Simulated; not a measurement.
## CdS (Hawleyite, F-43m): vibrational entropy S against temperature, fitted and tested on a withheld row

System: CdS (Hawleyite, F-43m), 1 Cd and 1 S in the cell. Cell as run: a = 4.071, b = 4.071, c = 4.071 Å, angles 60.0, 60.0, 60.0°, 2 atoms. From the study “CdS (Hawleyite, F-43m): phonons and vibrational spectra”.

Method: DFT LDA, scalar-relativistic, plane waves, PAW; PAW set soft_1. Settings shared by all rows: cutoff 420 eV, 12×12×12 k-mesh, 4×4×4 q-mesh, fixed occupations, PAW set soft 1. The program's warnings: phonon interpolation lacks quadrupole term. Without the field, the optical modes at Γ form one degenerate level at 244 cm⁻¹. With the macroscopic field of the longitudinal modes the top of the zone-centre spectrum lies at 297 cm⁻¹, against 244 cm⁻¹ without it. These are harmonic frequencies at zero temperature: anharmonic shifts, linewidths and thermal expansion are left out.

Harmonic thermodynamic functions per atom, from the density of states. Interpolated from a 4×4×4 q mesh.

Computed values, one withheld:

| temperature (K) | vibrational entropy S (J/mol-atom/K) |
| --- | --- |
| 0 | 0.00 |
| 50 | 6.29 |
| 100 | 14.22 |
| 200 | 26.78 |
| 300 | 35.75 |
| 400 | 42.50 |
| 500 | ? |
| 600 | 52.29 |
| 700 | 56.07 |
| 800 | 59.36 |
| 900 | 62.26 |
| 1000 | 64.87 |

Q: Choose a law, fit it, and give the withheld vibrational entropy S (temperature = 500 K).

**Law.** At high temperature the harmonic entropy is S = 3R [ln(T/θ₀) + 1] + b/T², with kθ₀ the geometric mean of ħω, so S − 3R ln T is a straight line in 1/T² (3R = 24.943 J/(mol K), T in K). Only rows from 300 K up are used. In symbols, S − 3R ln T = c0 + c1 (10⁴/T²), with vibrational entropy S in J/mol-atom/K.

**Fit.** Least squares on 7 rows: the means are 0.0371096 for 10⁴/T² and -107.186 for S − 3R ln T; the sums about the means are Sxx = 0.00829651 and Sxy = 0.0749809. So c1 = Sxy/Sxx = 9.0376 and c0 = -107.186 − c1 × 0.0371096 = -107.521.

| temperature (K) | 10⁴/T² | S − 3R ln T | computed | fit | computed − fit |
| --- | --- | --- | --- | --- | --- |
| 300 | 0.11111 | -106.5217 | 35.75 | 35.755 | -0.005 |
| 400 | 0.0625 | -106.9475 | 42.50 | 42.491 | 0.009 |
| 600 | 0.027778 | -107.2712 | 52.29 | 52.291 | -0.001 |
| 700 | 0.020408 | -107.3362 | 56.07 | 56.070 | 0.000 |
| 800 | 0.015625 | -107.3769 | 59.36 | 59.357 | 0.003 |
| 900 | 0.012346 | -107.4149 | 62.26 | 62.265 | -0.005 |
| 1000 | 0.01 | -107.4329 | 64.87 | 64.872 | -0.002 |

The intercept is 3R (1 − ln θ₀), so θ₀ = exp(1 − c0/3R) = 202 K, or 141 cm⁻¹.

**Prediction.** At temperature = 500 K, 10⁴/T² = 0.04, the fit gives S − 3R ln T = -107.1595, so the law predicts 47.854 J/mol-atom/K. The computed value is 47.86 J/mol-atom/K, within one unit of its last digit of the prediction. The row lies between fitted rows, so this is an interpolation.

The run (DFPT phonons, LDA, CdS, 2 atoms, k-mesh 12×12×12, cutoff 420 eV, q-mesh 4×4×4) took 4.9 min on 4 threads of Arm Neoverse V1, shared host.

[Hosts, paths, dates, database ids (printed as entryN), source tags and the programs' standing remarks are cut or masked in the printed files.]
